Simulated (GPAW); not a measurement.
Computed results, one entry a study.

**How the form of the self-energy moves the gap of CaF2 (Fluorite)**

Symmetry: Fm-3m, No. 225, cubic system. Conventional cell: a = 5.462 Å, b = 5.462 Å, c = 5.462 Å, α = 90.00°, β = 90.00°, γ = 90.00°. Ca has 8 F at 2.37 Å nearest. Nearest to F lie 4 Ca at 2.37 Å. Farther neighbours and most contacts between anions are not listed.

| Item | Value |
| --- | --- |
| method | DFT, LDA, plane waves, PAW (and 1 further level or step) |
| program | GPAW 26.7.0 |
| settings of one run | cutoff 600 eV, GPAW PAW setups 1.2.1 data release, 6×6×6 k-mesh, nbands 224 |
| cost | 3 runs, 9.8 min in all on 12 MPI ranks of Arm Neoverse V1, shared host (the runs of this entry) |
| notes | The cell and positions come from the Crystallography Open Database and are kept as given unless a step says otherwise. Bands and cutoff are finite, so the gap is not at the basis limit. The miss can reach some tenths of an eV and take either sign; the mesh is an error of its own. |
| G0W0, Godby-Needs plasmon pole | 10.381 eV |
| G0W0 with rALDA vertex | 10.478 eV |
| known limits | not at the basis limit |

G0W0 with rALDA vertex: +0.097 eV against G0W0, Godby-Needs plasmon pole, at other bands or cutoff, so not like for like. With the rALDA kernel as a vertex the gap is 10.01 eV (in the polarisability), 10.90 eV (in the self-energy) and 10.57 eV (in both), against 10.38 eV without.

[Runs of the session that timed out or met a known fault of the program may be left out.]

[Hosts, paths, dates, database ids (printed as entryN), source tags and the programs' standing remarks are cut or masked in the printed files.]
